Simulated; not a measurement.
# TlBr: photoexcited carriers and the lattice, part 2 of 3

Aim: how do the phonons, stress and gap of TlBr respond when electrons are lifted over the gap? The cell was relaxed beforehand at this level; its volume lies 11.3 % under that of the starting entry.

DFT LDA, scalar-relativistic, plane waves, PAW.

So far, gap on the ground-state mesh (eV): step 2 (tight relaxation) 1.49. The relaxed cell has a = 6.422 Å (conventional setting).

## (4) Phonons, excited electrons 0 e/cell

The force constants come from forces on displaced atoms.

The input, input.yaml:

```yaml
crystal:
  lattice:
    - [0.0, 3.2108040748, 3.2108040748]
    - [3.2108040748, 0.0, 3.2108040748]
    - [3.2108040748, 3.2108040748, 0.0]
  atoms:
    - { symbol: Tl, position: [0.0, 0.0, 0.0] }
    - { symbol: Br, position: [0.5, 0.5, 0.5] }
kpoints:
  mp_grid: { grid: [10, 10, 10] }
hamiltonian:
  xc: lda
scf:
  occupations: { method: fermi_dirac, width: 0.1 }
  n_extra_bands: 8
output:
  eigenvalues: true
phonons:
  method: fd
  supercell: [2, 2, 2]
  temperatures: { t_max: 1000, t_step: 50 }
  qpath:
    path:
      - [[0.0, 0.0, 0.0], [0.5, 0.0, 0.5], [0.625, 0.25, 0.625]]
      - [[0.375, 0.375, 0.75], [0.0, 0.0, 0.0], [0.5, 0.5, 0.5], [0.5, 0.25, 0.75], [0.5, 0.0, 0.5]]
    npoints: 10
```

The run is started by

```
$ dft run input.yaml --threads 4 --pin off --max-ram 8192MiB --backend cpu --events-out ev --progress --plain --runs-dir out
```

Numbers of over 12 decimals in the logs are rounded to 6 here.

The log of the run:

```text
[...]
Crystal: 16 atoms, lattice volume = 529.616 Å³
Basis set: ecut = 420 eV, 10417 PW (Γ)
Bands: 144, of which v1, the nominal top of the filled ones, is band 80 counted from 1 (79 counted from 0)
Symmetry: 384 space group operations
k-points: 10 of 125
[...]
SCF iter   1: F=—  HF=-110735.113728 eV  |F-HF|=—  |Δ(HF+E_count)|=         —  Δρ=5.39e-8  dr2=2.43e-11  ethr=1.00e-12  ⟨swp⟩=3.0  Hψ=3349  notcnv=0  defer=73
[...]
SCF iter   2: F=-110735.113728 eV  HF=-110735.113728 eV  |F-HF|=4.37e-11  |Δ(HF+E_count)|=  4.37e-11  Δρ=2.70e-8  dr2=4.86e-12  ethr=1.00e-12  ⟨swp⟩=7.2  Hψ=4586  notcnv=0
SCF 1 converged in 2 iterations: F = -110735.113728 eV  dr2 = 4.86e-12
[...]
Crystal: 2 atoms, lattice volume = 66.202 Å³
Basis set: ecut = 420 eV, 1291 PW (Γ), exchange–correlation on 64×64×64 points (8 copies of the dense FFT grid, shifted against one another)
Bands: 18, of which v1, the nominal top of the filled ones, is band 10 counted from 1 (9 counted from 0)
Symmetry: 48 space group operations
k-points: 47 of 1000
[...]
SCF iter   3: F=-13841.889215 eV  HF=-13841.889215 eV  |F-HF|=3.46e-11  |Δ(HF+E_count)|=  6.37e-11  Δρ=3.59e-7  dr2=4.36e-11  ethr=1.00e-12  ⟨swp⟩=1.0  Hψ=2277  notcnv=0
SCF 2 converged in 3 iterations: F = -13841.889215 eV  dr2 = 4.36e-11
[...]
k-points: 102 of 1000 (irreducible under 8 space group operations, time reversal used)
[...]
SCF iter   3: F=-13841.889214 eV  HF=-13841.889214 eV  |F-HF|=3.64e-12  |Δ(HF+E_count)|=  2.18e-11  Δρ=3.17e-7  dr2=2.42e-11  ethr=1.00e-12  ⟨swp⟩=1.0  Hψ=3751  notcnv=0
SCF 3 converged in 3 iterations: F = -13841.889214 eV  dr2 = 2.42e-11
NSCF: frozen V_eff on 2 k-points
DFPT response loops at Γ: preconditioner auto → none (the input reference at scf.mixing.eps_inf says where Resta's filter doesn't serve); β = 0.50; Broyden in place of MSR1
── the response to a field inside a basis, on 10×10×10 k-points: an SCF that follows is theirs, and a resumed run solves both again ──
Bands: 11, of which v1, the nominal top of the filled ones, is band 10 counted from 1 (9 counted from 0)
k-points: 110 of 1000 (irreducible under 12 space group operations)
[...]
Eigensolver: Dense (110 Hₖ)
SCF iter   1: F=—  HF=-13841.887947 eV  |F-HF|=—  |Δ(HF+E_count)|=         —  Δρ=4.69e-5  dr2=3.42e-7  ethr=1.00e-1
[...]
SCF iter   2: F=-13841.887947 eV  HF=-13841.887947 eV  |F-HF|=1.36e-7  |Δ(HF+E_count)|=   3.38e-7  Δρ=2.23e-5  dr2=7.67e-8  ethr=1.71e-9
SCF 1 converged in 2 iterations: F = -13841.887947 eV  dr2 = 7.67e-8
[...]
Symmetry: 8 space group operations
k-points: 18 of 125 (time reversal used)
[...]
SCF iter   7: F=-110735.113723 eV  HF=-110735.113723 eV  |F-HF|=2.91e-11  |Δ(HF+E_count)|=  1.46e-11  Δρ=1.65e-8  dr2=1.67e-12  ethr=1.00e-12  ⟨swp⟩=6.0  Hψ=8533  notcnv=0
SCF 2 converged in 7 iterations: F = -110735.113723 eV  dr2 = 1.67e-12
[...]
SCF iter   7: F=-110735.113723 eV  HF=-110735.113723 eV  |F-HF|=4.37e-11  |Δ(HF+E_count)|=    0.00e0  Δρ=8.04e-9  dr2=4.02e-13  ethr=1.00e-12  ⟨swp⟩=5.0  Hψ=8157  notcnv=0
SCF 3 converged in 7 iterations: F = -110735.113723 eV  dr2 = 4.02e-13
[...]
SCF converged after 2 iterations
Free energy (F): -110735.113728 eV
[...]
Internal energy: -110735.113620 eV  (E = F + TS)
E sigma→0 (E₀):  -110735.113674 eV
Entropy (-TS):   -0.000108 eV (-0.007 meV/atom)
Fermi energy:    5.653759 eV
[...]
--- Band table (eV; the first three rows and the last of 10) ---
  k-point 0: bands = [... 76 lower, 4.8963, 4.8963, 4.8963, 4.8963, 6.3862, 6.3862, 6.3862, 6.3862, ... 60 higher]
  k-point 1: bands = [... 76 lower, 4.5592, 4.5592, 4.5592, 4.6081, 6.7606, 6.7606, 6.7606, 6.7864, ... 60 higher]
  k-point 2: bands = [... 76 lower, 3.8211, 3.8211, 3.8211, 4.0543, 7.6523, 7.6523, 7.6523, 7.6755, ... 60 higher]
  k-point 9: bands = [... 76 lower, 3.9963, 3.9963, 4.0424, 4.0424, 7.5989, 7.5989, 7.6612, 7.6612, ... 60 higher]
--- Phonons: 2 displaced members + reference (amplitude 0.0025 Å, Σ member SCF iterations 14) ---
  symmetry images taken by strict's conditions (phonons.symmetry_images: auto; settled by no image being taken that strict refuses); asymmetry of the core-correction force 9.0e-14 eV/Å at the most on a site, 7.1e-13 eV/Å summed over every site of the supercell
  ASR residual: 1.705e-4 → 0.000e0 eV/Å²; symmetrization residual: 4.378e-5 eV/Å²
  largest component of a force at the reference: 6.7e-28 eV/Å
  ASR residual per site (eV/Å²): 1.71e-4 2.09e-5
  Γ frequencies (cm⁻¹): 0.00 0.00 0.00 67.55 67.55 67.55
  Unit cell's response to a homogeneous field: 3 representative field directions (Σ response iterations 15)
  ε∞ (high-frequency dielectric tensor):
        6.016598     0.000000     0.000000
        0.000000     6.016598    -0.000000
        0.000000    -0.000000     6.016598
  ε⁰ (static dielectric tensor): not given — the deck does not say what the cell's rigid motions are, and on a molecule in a box or a wire the rigid rotations would enter the sum over the modes at Γ. For a crystal or a slab, whose only rigid motions are the translations, set phonons.rigid_motions: translations.
  Born effective charges Z* (e; rows j = field, columns β = displacement):
    site 0:
         1.99112    0.00000   -0.00000
        -0.00000    1.99112   -0.00000
        -0.00000    0.00000    1.99112
    site 1:
        -1.99112   -0.00000    0.00000
         0.00000   -1.99112    0.00000
         0.00000   -0.00000   -1.99112
  Z* charge neutrality: 1.009e-3 e pre-enforcement
  solved inside a basis spanned on the 10×10×10 k-mesh, on 10×10×10 k-points, its susceptibility summed on 14×14×14: ε∞ is read to err by 1.7e-2, Z* by 1.4e-2 e; Z* is corrected for what the basis lacks
  optical modes at Γ without the LO–TO term, one row a degenerate level:
      ω (cm⁻¹)  modes    IR ((D/Å)²/amu)
         67.55      3             4.7766
  optical modes at Γ + LO–TO along q̂ = [1.0000, 0.0000, 0.0000]:
      ω (cm⁻¹)  modes    IR ((D/Å)²/amu)
         67.55      2             3.1844
        114.41      1             1.5922
  optical modes at Γ + LO–TO along q̂ = [0.0000, 1.0000, 0.0000]:
      ω (cm⁻¹)  modes    IR ((D/Å)²/amu)
         67.55      2             3.1844
        114.41      1             1.5922
  optical modes at Γ + LO–TO along q̂ = [0.0000, 0.0000, 1.0000]:
      ω (cm⁻¹)  modes    IR ((D/Å)²/amu)
         67.55      2             3.1844
        114.41      1             1.5922
  density of states and harmonic sums: on the 18×18×18 q-mesh, interpolated from the force constants of a 2×2×2 supercell (with the dipole–dipole term)
  largest difference from the sums on the solved wave vectors: F 3.74e-2 eV, S 6.97e-5 and C_V 3.23e-5 eV/K
  zero-point energy: 0.022256 eV/cell   skipped modes (ω ≤ 0): 3   left out of the sums: 8.57e-5 of the cell's modes: C_V's classical limit lies that fraction below 3 k_B per atom; for a crystal, a wire or a layer, F and S can be off by more, and a phonons.interpolated_qmesh denser along its periods is the remedy for the sampling
```

It took 63 s on 4 threads of Arm Neoverse V2, shared host; peak memory 2.6 GiB.

Numbers from this step:

- free energy: -110735.1137 eV
- supercell atoms: 16
- Γ frequencies: 0, 0, 0, 67.55, 67.55, 67.55 cm⁻¹ (negative: imaginary), no LO-TO term
- ε static absent: rigid_motions_undeclared
- lowest on path: 0 cm⁻¹
- zero point energy: 0.02226 eV/cell
- point group: m-3m
- unstable on mesh: no
- share imaginary: 0
- highest frequency: 114.1 cm⁻¹
- mean frequency: 59.8 cm⁻¹
- Debye temperature moment2: 120 K, from the second moment of the spectrum
- log mean frequency: 54.6 cm⁻¹

LO-TO term included. The phonon branches at the labelled points (cm⁻¹):

```
    point  branch 1  branch 2  branch 3  branch 4  branch 5  branch 6
        Γ         0         0         0        68        68       114
  halfway        26        26        49        77        77        92
        X        14        14        20        64        67        67
  halfway        20        25        27        67        68        69
        U        28        32        45        71        73        76
jump to K        28        32        45        71        73        76
  halfway        32        35        51        74        83       104
        Γ         0         0         0        68        68       114
  halfway        32        32        46        76        76       111
        L        39        39        68        87        87       105
  halfway        36        38        58        78        80        90
        W        30        30        45        71        74        74
  halfway        23        27        34        69        69        71
        X        14        14        20        64        67        67
```

The phonon branches as a text plot (rows in cm⁻¹):

```
    112 |***                      ***********
    107 |   *                    *           *****
    102 |    **                 *                 **
     98 |                      *                    *
     93 |      *             **                      *
     88 |                   *                   ***   *
     83 |                   *****             **   *** *
     79 |      **          *     *           *       ****
     74 |   *** **      ************       **          *******
     69 |***     **********       *********     ***      ********
     64 |         ******                       *   **          **
     60 |                    **               *      **
     55 |       *          **  *             *         *
     50 |      * *              *                       *
     45 |    **           *      *          *            ***
     41 |         **     *                     ********     *
     36 |   *           *  ****** **       * **     *****    *
     31 |                ***    **        * *           *******
     26 |  * *****  *  ****      ****      *                ***
     21 |   *     ** ****         ***    **                   ***
     17 |  *        * *             *    *                     **
     12 | *          *               *  *
      7 | *                          *  *
      2 |*                            **
         Γ           X  U|K            Γ         L        W     X
```

Tetrahedra on 18 18 18, mean over bins of 1 cm⁻¹. Phonon density of states against wavenumber; read off at these points:

```
wavenumber (cm⁻¹)  phonon density of states (1/cm⁻¹/cell)
              5.0                                  1.8e-4
             10.0                                 0.00124
             15.0                                 0.00388
             20.0                                  0.0153
             25.0                                  0.0430
             30.0                                   0.107
             35.0                                   0.199
             36.5                                   0.222
             40.0                                  0.0427
             45.0                                  0.0278
             50.0                                  0.0430
             52.5                                  0.0732
             55.0                                  0.0494
             60.0                                  0.0278
             65.0                                  0.0194
             70.0                                  0.0804
             75.0                                   0.206
             80.0                                   0.136
             85.0                                  0.0674
             90.0                                  0.0240
             95.0                                  0.0249
            100.0                                  0.0263
            105.0                                  0.0255
            110.0                                  0.0141
```

The highest branch reaches 114 cm⁻¹ on this path, at Γ. No branch goes imaginary on this path.

## (5) Self-consistent run, excited carriers

input.yaml, the sections that differ from step 4:

```yaml
scf:
  occupations: { method: fermi_dirac, width: 0.1, conduction_electrons: 0.04 }
  n_extra_bands: 8
output:
  forces: true
  stress: true
  eigenvalues: true
  populations: true
# crystal, kpoints, hamiltonian: as in step 4
# phonons: removed
```

The log of the run:

```text
[...]
Crystal: 2 atoms, lattice volume = 66.202 Å³
Basis set: ecut = 420 eV, 1291 PW (Γ)
Bands: 19, of which v1, the nominal top of the filled ones, is band 10 counted from 1 (9 counted from 0)
Symmetry: 48 space group operations
[...]
k-points: 47 of 1000
[...]
k-point 1: bands = [... 6 lower, 0.0652, 2.6799, 2.6799, 2.8961, 10.1755, 10.6592, 10.6592, 12.4744, ... 5 higher]
  k-point 2: bands = [... 6 lower, -0.3425, 2.7358, 2.7358, 3.4268, 8.8365, 9.8979, 9.8979, 12.3533, ... 5 higher]
  k-point 46: bands = [... 6 lower, -0.0964, 1.2976, 1.6162, 3.5817, 8.6188, 9.6741, 9.7845, 12.8643, ... 5 higher]
--- Löwdin populations: 2 sites ---
  site symbol       q [e]
     0     Tl     12.9085
     1     Br      7.0640
  spilling = 0.001373 (of n_electrons = 20.000000)
[key lines of the parts left out:]
SCF converged after 7 iterations
Free energy (F): -13841.821444 eV
Fermi energy:    5.665846 (holes 4.671042, electrons 6.660649) eV
P = ⅓ Tr σ = -0.3104 GPa (-3.104 kbar)
```

It took 0.98 s on 4 threads; peak memory 0.34 GiB; 3.3 s of CPU time.

## (6) Phonons, excited electrons 0.04 e/cell

input.yaml, the sections that differ from step 5:

```yaml
output:
  eigenvalues: true
phonons:
  method: fd
  supercell: [2, 2, 2]
  temperatures: { t_max: 1000, t_step: 50 }
  qpath:
    path:
      - [[0.0, 0.0, 0.0], [0.5, 0.0, 0.5], [0.625, 0.25, 0.625]]
      - [[0.375, 0.375, 0.75], [0.0, 0.0, 0.0], [0.5, 0.5, 0.5], [0.5, 0.25, 0.75], [0.5, 0.0, 0.5]]
    npoints: 10
# crystal, kpoints, hamiltonian, scf: as in step 5
```

The log of the run:

```text
[...]
Crystal: 2 atoms, lattice volume = 66.202 Å³
Basis set: ecut = 420 eV, 1291 PW (Γ)
Bands: 19, of which v1, the nominal top of the filled ones, is band 10 counted from 1 (9 counted from 0)
Symmetry: 48 space group operations
k-points: 47 of 1000
[...]
SCF iter   1: F=—  HF=-13842.257046 eV  |F-HF|=—  |Δ(HF+E_count)|=         —  Δρ=2.86e-2  dr2=1.16e0  ethr=3.10e-3  ⟨swp⟩=6.2  Hψ=4782  notcnv=0  defer=21
[...]
k-point 2: bands = [... 6 lower, -9.5108, -9.5108, -5.3750, -5.3750, -5.3645, -5.3645, -5.3645, -5.3574, ... 138 higher]
  k-point 9: bands = [... 6 lower, -9.5056, -9.5036, -5.3693, -5.3693, -5.3681, -5.3681, -5.3629, -5.3564, ... 138 higher]
[...]
ASR residual: 2.182e-4 → 0.000e0 eV/Å²; symmetrization residual: 4.308e-5 eV/Å²
  largest component of a force at the reference: 8.8e-29 eV/Å
  ASR residual per site (eV/Å²): 2.18e-4 1.80e-4
  Γ frequencies (cm⁻¹): 0.00 0.00 0.00 70.17 70.17 70.17
[...]
[key lines of the parts left out:]
SCF converged after 2 iterations
Free energy (F): -110734.571552 eV
Fermi energy:    5.665842 (holes 4.671035, electrons 6.660648) eV
```

Wall time 51 s (4 threads); peak memory 2.5 GiB.

## (7) Self-consistent run, excited carriers

input.yaml, the sections that differ from step 6:

```yaml
scf:
  occupations: { method: fermi_dirac, width: 0.1, conduction_electrons: 0.12 }
  n_extra_bands: 8
output:
  forces: true
  stress: true
  eigenvalues: true
  populations: true
# crystal, kpoints, hamiltonian: as in step 6
# phonons: removed
```

The log of the run:

```text
[...]
Crystal: 2 atoms, lattice volume = 66.202 Å³
Basis set: ecut = 420 eV, 1291 PW (Γ)
Bands: 19, of which v1, the nominal top of the filled ones, is band 10 counted from 1 (9 counted from 0)
Symmetry: 48 space group operations
[...]
k-points: 47 of 1000
[...]
k-point 1: bands = [... 6 lower, 0.0464, 2.6212, 2.6212, 2.8406, 10.1622, 10.6470, 10.6470, 12.4588, ... 5 higher]
  k-point 2: bands = [... 6 lower, -0.3639, 2.6768, 2.6768, 3.3761, 8.8216, 9.8853, 9.8853, 12.3373, ... 5 higher]
  k-point 46: bands = [... 6 lower, -0.1145, 1.2532, 1.5689, 3.5311, 8.6049, 9.6464, 9.7517, 12.8482, ... 5 higher]
--- Löwdin populations: 2 sites ---
  site symbol       q [e]
     0     Tl     12.9287
     1     Br      7.0420
  spilling = 0.001461 (of n_electrons = 20.000000)
[key lines of the parts left out:]
SCF converged after 8 iterations
Free energy (F): -13841.641570 eV
Fermi energy:    5.669367 (holes 4.429409, electrons 6.909325) eV
P = ⅓ Tr σ = -0.8261 GPa (-8.261 kbar)
```

Elapsed: 0.94 s, on 4 threads; peak memory 0.34 GiB; 3.2 s of CPU time.

(Part 2 of 3 ends here.)

[Launcher and loader lines and one remark on files are left out of these logs.]

[Logs are printed without paths, hosts, clocks, repeated set-up lines and the standing remarks that a program may print on its own settings, such as how far it seeks lower states.]

[Hosts, paths, dates, database ids (printed as entryN), source tags and the programs' standing remarks are cut or masked in the printed files.]
